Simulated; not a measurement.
**Polarisability and absorbance of two-dimensional VBrClO (model structure)**

Wanted: the polarisability per area and the absorbance of a VBrClO (model structure) sheet. The structure is a model built here, which may or may not match a known phase.

Calculated with an electronic-structure code; DFT, PBE+U, plane-wave PAW, default files, scalar-relativistic, independent-particle optical response without local fields.

**1. The structure**

The cell holds 4 atoms: 1 Br, 1 V, 1 Cl and 1 O. Its edges and angles: a = 3.653 Å, b = 3.782 Å, c = 30.714 Å, α = 90.0°, β = 90.0°, γ = 90.0°. The Cl of the upper face replaced by Br in a single layer of VCl2O. Vacuum lies along c. The height across the vacuum is the one that the program set for its solve, not the one typed.

Structure file:

```cif
data_structure
_symmetry_space_group_name_H-M 'P 1'
_symmetry_Int_Tables_number 1
_cell_length_a 3.6526
_cell_length_b 3.7816
_cell_length_c 30.7138
_cell_angle_alpha 90.000
_cell_angle_beta 90.000
_cell_angle_gamma 90.000
_cell_volume 424.25
loop_
_atom_site_label
_atom_site_type_symbol
_atom_site_fract_x
_atom_site_fract_y
_atom_site_fract_z
_atom_site_occupancy
Br1 Br 0.00000 0.00000 0.37095 1
V2 V 0.50000 0.00000 0.31467 1
Cl3 Cl 0.00000 0.00000 0.25839 1
O4 O 0.50000 0.50000 0.31467 1
```

**2. Relaxation**

Spectra hang on bond lengths, so the cell is first brought to its minimum.

This step: DFT, PBE+U, plane-wave PAW, default files, scalar-relativistic, relaxation.

Contents of input.yaml:

```yaml
crystal:
  lattice:
    - [3.65261563, 0.0, 0.0]
    - [0.0, 3.78164698, 0.0]
    - [0.0, 0.0, 19.32939532]
  atoms:
    - { symbol: Br, position: [0.0, 0.0, 0.5894209] }
    - { symbol: V, position: [0.5, 0.0, 0.5], spin: 2.0 }
    - { symbol: Cl, position: [0.0, 0.0, 0.4105791] }
    - { symbol: O, position: [0.5, 0.5, 0.5] }
  periodic: [true, true, false]
magnetization:
  spin_polarized: true
kpoints:
  mp_grid: { grid: [7, 7, 1] }
scf:
  occupations: { method: fermi_dirac, width: 0.05 }
hamiltonian:
  xc: pbe
  pseudopotentials: { kind: paw }
  hubbard: [{ species: V, l: d, u_eff: 3.25 }]
output:
  forces: true
  stress: true
relax:
  f_tol: 0.02
  max_steps: 50
  cell: {}
```

Launch:

```console
$ dft run input.yaml --threads 4 --pin off --max-ram 8192MiB --backend cpu --events-out ev --progress --plain --runs-dir out
```

Numbers of over 12 decimals in the logs are rounded to 6 here.

What it wrote:

```text
Warning: crystal.periodic: the lattice vector that does not repeat stood 0.000° off the slab's normal, 19.329 Å along it as the deck builds it. The run solves the slab on a vector along the normal, 30.714 Å long, with every atom where it was (on the deck's vector they left 15.87 Å outside them, and the widest stretch free of ions among them is 1.73 Å). A fractional position that the run reports is one of the run's ce [...]
crystal.periodic: the lattice vector that does not repeat stood 0.000° off the slab's normal, 19.329 Å along it as the deck builds it. The run solves the slab on a vector along the normal, 30.714 Å long, with every atom where it was (on the deck's vector they left 15.87 Å outside them, and the widest stretch free of ions among them is 1.73 Å). A fractional position that the run reports is one of the run's cell, which [...]
Br: projections on atomic orbitals take those of the free atom [Ar 3d10] 4s2 4p5, of charge +0.00 (hamiltonian.pseudopotentials.projection_atoms); the dataset's partial waves leave at most 2.8e-6 of an orbital's norm unspanned inside its sphere
V: projections on atomic orbitals take those of the free atom [Ne] 3s2 3p6 3d3 4s2, of charge +0.00 (hamiltonian.pseudopotentials.projection_atoms); the dataset's partial waves leave at most 5.8e-7 of an orbital's norm unspanned inside its sphere
Cl: projections on atomic orbitals take those of the free atom [Ne] 3s2 3p5, of charge +0.00 (hamiltonian.pseudopotentials.projection_atoms); the dataset's partial waves leave at most 2.1e-7 of an orbital's norm unspanned inside its sphere
O: projections on atomic orbitals take those of the free atom [He] 2s2 2p4, of charge +0.00 (hamiltonian.pseudopotentials.projection_atoms); the dataset's partial waves leave at most 1.9e-8 of an orbital's norm unspanned inside its sphere
Engine: dft, x86_64-unknown-linux-gnu
Pseudopotentials: kind: paw
Pseudopotential: Br, paw, valence charge 7, recommended cutoff 420 eV (normal), Br.paw
Pseudopotential: V, paw, valence charge 13, recommended cutoff 420 eV (normal), V.paw
Pseudopotential: Cl, paw, valence charge 7, recommended cutoff 420 eV (normal), Cl.paw
Pseudopotential: O, paw, valence charge 6, recommended cutoff 420 eV (normal), O.paw
Functional definition: PBE
  parameter kappa = 0.804
  parameter beta = 0.066725
  exchange = pbe_x(kappa = kappa, mu = beta*pi^2/3)
  correlation = pbe_c(beta = beta)
Crystal: 4 atoms, lattice volume = 424.247 Å³
Basis set: ecut = 420 eV, 8243 PW (Γ), exchange–correlation on 50×54×432 points (8 copies of the dense FFT grid, shifted against one another)
Bands: 22, of which v1, the nominal top of the filled ones, is band 17 counted from 1 (16 counted from 0)
Symmetry: 4 space group operations
Space group: Pmm2 (ITA 25), of the structure as read, at distance tolerance 7.5e-5 Å
Magnetic group: BNS 25.57 (UNI 155), of the structure as read, at distance tolerance 7.5e-5 Å
k-points: 16 of 49
Non-local potential: Br, projectors of the file, l = 0: 2, l = 1: 2, l = 2: 2
Non-local potential: V, projectors of the file, l = 0: 3, l = 1: 2, l = 2: 3, l = 3: 1
Non-local potential: Cl, projectors of the file, l = 0: 2, l = 1: 2, l = 2: 2
Non-local potential: O, projectors of the file, l = 0: 2, l = 1: 2, l = 2: 1
PAW form: soft (Blöchl's): semilocal exchange-correlation on the pseudo side does not see the compensation charge
PAW one-centre angular grid: Br, 110 points (default); XC on 64 Gauss nodes
PAW one-centre angular grid: V, 590 points (default); XC on 64 Gauss nodes
PAW one-centre angular grid: Cl, 110 points (default); XC on 64 Gauss nodes
PAW one-centre angular grid: O, 110 points (default); XC on 64 Gauss nodes
Initial density: superposition of atomic densities (neutral atoms: chi_scale 0, normalization atom)
Starting moments: Σ|m| = 2 μB on 1 of 4 sites
Initial wavefunctions: pseudopotential atomic-orbital guess
Functional: x = pbe(κ = 0.804, μ = 0.219515), c = pbe(β = 0.066725)
SCF iter   1: F=—  HF=-7345.384922 eV  |F-HF|=—  |Δ(HF+E_count)|=         —  Δρ=3.34e-2 (↑3.34e-2 ↓2.56e-2)  dr2=1.58e1  dr2_m=3.98e-1  M=1.000 μB ∫|m|=1.625 μB  β_m=0.30  ethr=3.10e-3  ⟨swp⟩=12.0  Hψ=5128  notcnv=0
preconditioner: auto → none  [metal: Δε(μ)=0.122 eV  Ē_g=9.306 eV  σ=0.050 eV  W_gap=0.50  n_scr=40 (ndim 8)  ℏωp=8.6 eV  f_vac=0.770  D(μ)=3.00/eV (n_scr^D=10)  sad-step TF]
SCF iter   2: F=—  HF=-7342.614256 eV  |F-HF|=—  |Δ(HF+E_count)|=    2.77e0  Δρ=1.36e-2 (↑1.36e-2 ↓8.46e-3)  dr2=1.98e0  dr2_m=2.24e-1  M=1.014 μB ∫|m|=2.508 μB  β_m=1.00  ethr=3.10e-3  ⟨swp⟩=3.7  Hψ=2042  notcnv=0  defer=16
SCF iter   3: F=—  HF=-7342.909022 eV  |F-HF|=—  |Δ(HF+E_count)|=   2.95e-1  Δρ=1.06e-2 (↑1.06e-2 ↓4.83e-3)  dr2=1.63e0  dr2_m=6.00e-2  M=1.000 μB ∫|m|=2.173 μB  β_m=0.30  ethr=3.10e-3  ⟨swp⟩=4.2  Hψ=1765  notcnv=0  defer=22
SCF iter   4: F=—  HF=-7342.839542 eV  |F-HF|=—  |Δ(HF+E_count)|=   6.95e-2  Δρ=6.40e-3 (↑6.40e-3 ↓3.55e-3)  dr2=1.91e-1  dr2_m=2.12e-2  M=1.000 μB ∫|m|=2.198 μB  β_m=0.30  ethr=3.10e-3  ⟨swp⟩=2.8  Hψ=1243  notcnv=0  defer=23
SCF iter   5: F=—  HF=-7342.916741 eV  |F-HF|=—  |Δ(HF+E_count)|=   7.72e-2  Δρ=3.46e-3 (↑3.46e-3 ↓2.66e-3)  dr2=9.75e-2  dr2_m=6.15e-3  M=1.000 μB ∫|m|=2.267 μB  β_m=1.00  ethr=5.78e-4  ⟨swp⟩=3.2  Hψ=1430  notcnv=0  defer=24
SCF iter   6: F=—  HF=-7342.959743 eV  |F-HF|=—  |Δ(HF+E_count)|=   4.30e-2  Δρ=1.44e-3 (↑1.09e-3 ↓1.44e-3)  dr2=6.54e-2  dr2_m=8.65e-4  M=1.000 μB ∫|m|=2.210 μB  β_m=0.30  ethr=2.96e-4  ⟨swp⟩=3.6  Hψ=1439  notcnv=0  defer=24
SCF iter   7: F=—  HF=-7342.982569 eV  |F-HF|=—  |Δ(HF+E_count)|=   2.28e-2  Δρ=2.05e-3 (↑2.05e-3 ↓5.87e-4)  dr2=3.60e-2  dr2_m=5.89e-3  M=1.000 μB ∫|m|=2.101 μB  β_m=0.30  ethr=1.98e-4  ⟨swp⟩=3.2  Hψ=1305  notcnv=0  defer=24
SCF iter   8: F=—  HF=-7342.993866 eV  |F-HF|=—  |Δ(HF+E_count)|=   1.13e-2  Δρ=1.18e-3 (↑1.18e-3 ↓7.67e-4)  dr2=2.25e-3  dr2_m=3.54e-3  M=1.000 μB ∫|m|=2.084 μB  β_m=0.30  ethr=1.09e-4  ⟨swp⟩=2.1  Hψ=991  notcnv=0  defer=24
SCF iter   9: F=—  HF=-7343.002501 eV  |F-HF|=—  |Δ(HF+E_count)|=   8.64e-3  Δρ=8.94e-4 (↑7.63e-4 ↓8.94e-4)  dr2=2.84e-4  dr2_m=2.63e-3  M=1.000 μB ∫|m|=2.061 μB  β_m=0.30  ethr=6.82e-6  ⟨swp⟩=2.8  Hψ=1401  notcnv=0  defer=24
SCF iter  10: F=—  HF=-7343.007580 eV  |F-HF|=—  |Δ(HF+E_count)|=   5.08e-3  Δρ=9.31e-4 (↑9.31e-4 ↓7.80e-4)  dr2=2.06e-4  dr2_m=2.84e-3  M=1.000 μB ∫|m|=2.026 μB  β_m=0.30  ethr=8.60e-7  ⟨swp⟩=2.5  Hψ=1217  notcnv=0  defer=24
Mixer restart at iter 10: flushing history
[...]
SCF iter   8: F=—  HF=-7343.226821 eV  |F-HF|=—  |Δ(HF+E_count)|=   1.60e-2  Δρ=1.19e-3 (↑1.19e-3 ↓8.83e-4)  dr2=2.99e-3  dr2_m=3.79e-3  M=1.000 μB ∫|m|=1.897 μB  β_m=0.30  ethr=5.42e-5  ⟨swp⟩=2.1  Hψ=1157  notcnv=0  defer=24
SCF iter   9: F=—  HF=-7343.236531 eV  |F-HF|=—  |Δ(HF+E_count)|=   9.71e-3  Δρ=1.31e-3 (↑1.31e-3 ↓7.82e-4)  dr2=1.89e-3  dr2_m=3.96e-3  M=1.000 μB ∫|m|=1.859 μB  β_m=0.30  ethr=9.06e-6  ⟨swp⟩=2.6  Hψ=1111  notcnv=0  defer=24
SCF iter  10: F=—  HF=-7343.242447 eV  |F-HF|=—  |Δ(HF+E_count)|=   5.92e-3  Δρ=1.05e-3 (↑1.05e-3 ↓8.57e-4)  dr2=3.80e-4  dr2_m=3.33e-3  M=1.000 μB ∫|m|=1.831 μB  β_m=0.30  ethr=5.74e-6  ⟨swp⟩=2.1  Hψ=963  notcnv=0  defer=24
SCF iter  11: F=—  HF=-7343.246242 eV  |F-HF|=—  |Δ(HF+E_count)|=   3.79e-3  Δρ=9.16e-4 (↑9.16e-4 ↓8.48e-4)  dr2=4.48e-5  dr2_m=2.86e-3  M=1.000 μB ∫|m|=1.805 μB  β_m=0.30  ethr=1.15e-6  ⟨swp⟩=2.5  Hψ=1239  notcnv=0  defer=24
SCF iter  12: F=—  HF=-7343.248794 eV  |F-HF|=—  |Δ(HF+E_count)|=   2.55e-3  Δρ=8.59e-4 (↑7.38e-4 ↓8.59e-4)  dr2=9.40e-5  dr2_m=2.35e-3  M=1.000 μB ∫|m|=1.783 μB  β_m=0.30  ethr=1.36e-7  ⟨swp⟩=3.0  Hψ=1406  notcnv=0  defer=24
SCF iter  13: F=—  HF=-7343.250573 eV  |F-HF|=—  |Δ(HF+E_count)|=   1.78e-3  Δρ=9.04e-4 (↑9.04e-4 ↓6.85e-4)  dr2=2.80e-4  dr2_m=2.32e-3  M=1.000 μB ∫|m|=1.757 μB  β_m=0.30  ethr=1.36e-7  ⟨swp⟩=2.6  Hψ=1322  notcnv=0  defer=24
SCF iter  14: F=—  HF=-7343.251921 eV  |F-HF|=—  |Δ(HF+E_count)|=   1.35e-3  Δρ=8.71e-4 (↑8.71e-4 ↓6.04e-4)  dr2=4.16e-4  dr2_m=2.00e-3  M=1.000 μB ∫|m|=1.736 μB  β_m=0.30  ethr=1.36e-7  ⟨swp⟩=2.6  Hψ=1353  notcnv=0  defer=24
SCF iter  15: F=—  HF=-7343.253207 eV  |F-HF|=—  |Δ(HF+E_count)|=   1.29e-3  Δρ=1.09e-3 (↑1.09e-3 ↓3.90e-4)  dr2=2.79e-3  dr2_m=1.98e-3  M=1.000 μB ∫|m|=1.712 μB  β_m=0.30  ethr=1.36e-7  ⟨swp⟩=2.6  Hψ=1277  notcnv=0  defer=24
Mixer restart at iter 15: flushing history
spin-set hold released at iteration 15 (site moments' squared step at or under half its running peak, from the soft ceiling on): the magnetisation degrees of freedom join the quasi-Newton model from the next iteration; the mixer history was flushed
SCF iter  16: F=—  HF=-7343.254190 eV  |F-HF|=—  |Δ(HF+E_count)|=   9.83e-4  Δρ=8.72e-4 (↑1.43e-4 ↓8.72e-4)  dr2=4.52e-3  dr2_m=7.76e-4  M=1.000 μB ∫|m|=1.715 μB  β_m=0.28  ethr=1.36e-7  ⟨swp⟩=3.8  Hψ=1865  notcnv=0  defer=24
SCF iter  17: F=—  HF=-7343.254189 eV  |F-HF|=—  |Δ(HF+E_count)|=   1.46e-6  Δρ=8.84e-4 (↑8.84e-4 ↓3.61e-4)  dr2=2.01e-3  dr2_m=1.41e-3  M=1.000 μB ∫|m|=1.690 μB  β_m=0.06  ethr=1.36e-7  ⟨swp⟩=3.4  Hψ=1758  notcnv=0  defer=24
SCF iter  18: F=—  HF=-7343.254334 eV  |F-HF|=—  |Δ(HF+E_count)|=   1.45e-4  Δρ=6.40e-4 (↑6.40e-4 ↓4.34e-4)  dr2=2.51e-4  dr2_m=1.05e-3  M=1.000 μB ∫|m|=1.686 μB  β_m=0.06  ethr=1.36e-7  ⟨swp⟩=2.8  Hψ=1348  notcnv=0  defer=24
SCF iter  19: F=—  HF=-7343.255151 eV  |F-HF|=—  |Δ(HF+E_count)|=   8.17e-4  Δρ=4.07e-4 (↑4.02e-4 ↓4.07e-4)  dr2=8.45e-6  dr2_m=5.98e-4  M=1.000 μB ∫|m|=1.662 μB  β_m=0.21  ethr=1.36e-7  ⟨swp⟩=2.9  Hψ=1433  notcnv=0  defer=24
SCF iter  20: F=—  HF=-7343.256206 eV  |F-HF|=—  |Δ(HF+E_count)|=   1.05e-3  Δρ=1.47e-4 (↑1.23e-4 ↓1.47e-4)  dr2=9.88e-6  dr2_m=6.61e-5  M=1.000 μB ∫|m|=1.596 μB  β_m=0.60  ethr=2.56e-8  ⟨swp⟩=4.2  Hψ=1934  notcnv=0  defer=24
SCF iter  21: F=—  HF=-7343.256300 eV  |F-HF|=—  |Δ(HF+E_count)|=   9.42e-5  Δρ=5.37e-5 (↑5.37e-5 ↓2.40e-5)  dr2=1.67e-5  dr2_m=3.47e-6  M=1.000 μB ∫|m|=1.576 μB  β_m=0.63  ethr=2.56e-8  ⟨swp⟩=3.2  Hψ=1487  notcnv=0  defer=24
SCF iter  22: F=—  HF=-7343.256304 eV  |F-HF|=—  |Δ(HF+E_count)|=   4.71e-6  Δρ=3.28e-5 (↑1.67e-5 ↓3.28e-5)  dr2=1.26e-5  dr2_m=4.65e-7  M=1.000 μB ∫|m|=1.577 μB  β_m=0.50  ethr=2.56e-8  ⟨swp⟩=2.8  Hψ=1251  notcnv=0  defer=24
SCF iter  23: F=—  HF=-7343.256302 eV  |F-HF|=—  |Δ(HF+E_count)|=   2.06e-6  Δρ=1.67e-5 (↑1.67e-5 ↓6.64e-6)  dr2=8.75e-7  dr2_m=4.48e-7  M=1.000 μB ∫|m|=1.577 μB  β_m=0.59  ethr=2.56e-8  ⟨swp⟩=2.7  Hψ=1237  notcnv=0  defer=24
SCF iter  24: F=—  HF=-7343.256303 eV  |F-HF|=—  |Δ(HF+E_count)|=   5.56e-7  Δρ=7.31e-6 (↑7.31e-6 ↓4.65e-6)  dr2=1.88e-7  dr2_m=1.17e-7  M=1.000 μB ∫|m|=1.576 μB  β_m=0.60  ethr=2.65e-9  ⟨swp⟩=3.2  Hψ=1350  notcnv=0  defer=24
iter 25 did not close the SCF: its close was put off for a magnetic moment that had not settled (scf_convergence_deferred on its scf_iter line)
SCF iter  25: F=-7343.256303 eV  HF=-7343.256303 eV  |F-HF|=1.27e-8  |Δ(HF+E_count)|=   2.05e-7  Δρ=1.58e-6 (↑1.58e-6 ↓1.31e-6)  dr2=1.71e-9  dr2_m=7.10e-9  M=1.000 μB ∫|m|=1.576 μB  β_m=0.77  ethr=3.03e-10  ⟨swp⟩=3.0  Hψ=1633  notcnv=0
SCF iter  26: F=-7343.256303 eV  HF=-7343.256303 eV  |F-HF|=3.34e-9  |Δ(HF+E_count)|=   2.42e-8  Δρ=6.63e-7 (↑6.63e-7 ↓4.13e-7)  dr2=5.44e-9  dr2_m=8.72e-10  M=1.000 μB ∫|m|=1.576 μB  ethr=5.17e-12  ⟨swp⟩=1.2  Hψ=2482  notcnv=0
SCF 1 converged in 26 iterations: F = -7343.256303 eV  dr2 = 5.44e-9
a single-point calculation of the run's input, under the relaxation's own `scf.mixing.negative_modes` where the relaxation goes by `scf.lower_state_search: light` itself or types `scf.max_iter`, was made at the relaxed geometry, from the atoms, in 26 SCF iterations in all. It converged +0.0 meV from the relaxation's final energy, with moments (-0.06, 0.88, -0.03, -0.14 Bohr magnetons, atom by atom), which does not count as lower, and the relaxation's result stands. No further magnetic order was relaxed to its end, and one can end lower (see `relax.adjacent_minimum`).
SCF converged after 8 iterations
Magnetization: 1.0001 μB (17.0001 up, 15.9999 down)
Absolute magnetization: 1.5755 μB (∫|ρ↑−ρ↓|, with the PAW one-centre terms)
Spin contamination: 0.0510 ħ² per cell (⟨S²⟩ above its minimum at these occupations)
Per-site moments (μB) at R_I (Å): [(-0.059329, 1.062505), (0.883811, 0.745350), (-0.033613, 1.003327), (-0.141078, 0.745350)]
Free energy (F): -7343.256303 eV
Harris-Foulkes:  -7343.256303 eV  (|F-HF|=1.00e-11)
Internal energy: -7343.256191 eV  (E = F + TS)
E sigma→0 (E₀):  -7343.256247 eV
Entropy (-TS):   -0.000112 eV (-0.028 meV/atom)
Fermi energy:    -6.646921 eV
--- Per-component energies (eV) ---
  E_band       = -725.595444
  E_kinetic    = 800.249062
  E_local      = -49592.428207  (includes V_loc(G=0)·N_el)
  E_nonlocal   = 97.627058
  E_hartree    = 24343.935579
  E_xc         = -573.662501
  E_vxc        = -482.070207  (∫ρ·V_xc dr)
  E_hubbard    = 2.668495  (on-site DFT+U / exact-exchange correction)
  E_vhub       = -0.016658  (the Hubbard potential's part of the band-sum identity)
  E_paw        = -4173.834740  (= ΣΔE_a)
  E_vpaw       = -236.830561  (= ΣTr[D̂ρ^β])
  E_aug_tail   = 0.002778  (compensation charges beyond the density's cutoff)
  E_ewald      = 21752.186285
  E_smearing   = -0.000112  (= −TS)
  E_closure    = 0.000000  (closes the sum)
  Σ components = -7343.256303   (vs F -7343.256303, Δ=0.00e0)
--- Forces (eV/Å), atoms counted from 1 ---
  atom   1  Br     0.00000000     0.00000000     0.00100431
  atom   2  V     -0.00000000     0.00000000    -0.00160827
  atom   3  Cl    -0.00000000     0.00000000    -0.00025819
  atom   4  O      0.00000000     0.00000000     0.00086230
  max |Σ_I F_I| component: 1.48e-7 eV/Å
--- 2D stress c σ (N/m, compression-positive) ---
       -0.000422       0.000000       0.000000
        0.000000      -0.004619       0.000000
        0.000000       0.000000       0.000000
  P = ½ c Tr σ = -0.0025 N/m
--- Relaxed structure (6 steps of the walk, 6 accepted, 2 SCFs on fresh bases) ---
  F+E_penalty+E_count = -7343.25630315 eV   max|allowed force component| = 1.608e-3 eV/Å   (the final SCF, on the basis selected at the relaxed cell)
  cell:  # Å, volume = 402.3797 Å³
    - [3.625247, 0.0, 0.0]
    - [0.0, 3.613806, 0.0]
    - [0.0, 0.0, 30.713808]
  atoms:
    - { symbol: Br, position: [0.0, 0.0, 0.372522] }
    - { symbol: V, position: [0.5, 0.0, 0.312939] }
    - { symbol: Cl, position: [0.0, 0.0, 0.260132] }
    - { symbol: O, position: [0.5, 0.5, 0.313085] }
```

The job ended after 31 s (4 threads of AMD EPYC 9R45, shared host; peak memory 1.1 GiB; 2 min of CPU time).

With the open boundary the program solves in a cell lengthened to 30.7 Å along the normal; volumes below are of that cell.

Relaxation path:

| step | energy less that of the first step (eV) | largest force component (eV/Å) | volume (Å³) |
| --- | --- | --- | --- |
| 1 | 0.0000 | 1.2117 | 424.25 |
| 2 | -0.2014 | 0.0519 | 412.64 |
| 3 | -0.2373 | 0.0416 | 400.16 |
| 4 | -0.2393 | 0.0134 | 402.81 |
| 5 | -0.2394 | 0.0060 | 402.71 |
| 6* | -0.2365 | 0.0061 | 402.71 |
| 7 | -0.2366 | 0.0017 | 402.38 |
| 8* | -0.2366 | 0.0016 | 402.38 |
| 8* | -0.2366 | 0.0016 | 402.38 |

Relaxation steps marked * repeat the geometry before them on a plane-wave basis chosen anew for their cell, so energy and pressure can jump there.

Forces are held to the 4 operations that the run works with; a distortion that breaks them can't arise in this run.

| cell as run | before | after | change |
| --- | --- | --- | --- |
| a (Å) | 3.653 | 3.625 | -0.7 % |
| b (Å) | 3.782 | 3.614 | -4.4 % |

The atoms that moved most (Å, along periodic axes as changes of fractional coordinates times the final cell, across vacuum about the mean position):

| atom | dx | dy | dz | length |
| --- | --- | --- | --- | --- |
| Cl3 | 0.000 | 0.000 | 0.053 | 0.053 |
| V2 | 0.000 | 0.000 | -0.053 | 0.053 |
| O4 | 0.000 | 0.000 | -0.049 | 0.049 |
| Br1 | 0.000 | 0.000 | 0.048 | 0.048 |

Final coordinates:

```xyz
4
Lattice="3.6252 0.0000 0.0000 0.0000 3.6138 0.0000 0.0000 0.0000 30.7138" Properties=species:S:1:pos:R:3
Br    0.0000    0.0000   11.4416
V     1.8126    0.0000    9.6115
Cl    0.0000    0.0000    7.9897
O     1.8126    1.8069    9.6160
```

The relaxation ends with a largest force component of 0.0016 eV/Å.

(Continued in part 2 of 2.)

[Logs are printed without paths, hosts, clocks, repeated set-up lines and the standing remarks that a program may print on its own settings, such as how far it seeks lower states.]

[Hosts, paths, dates, database ids (printed as entryN), source tags and the programs' standing remarks are cut or masked in the printed files.]
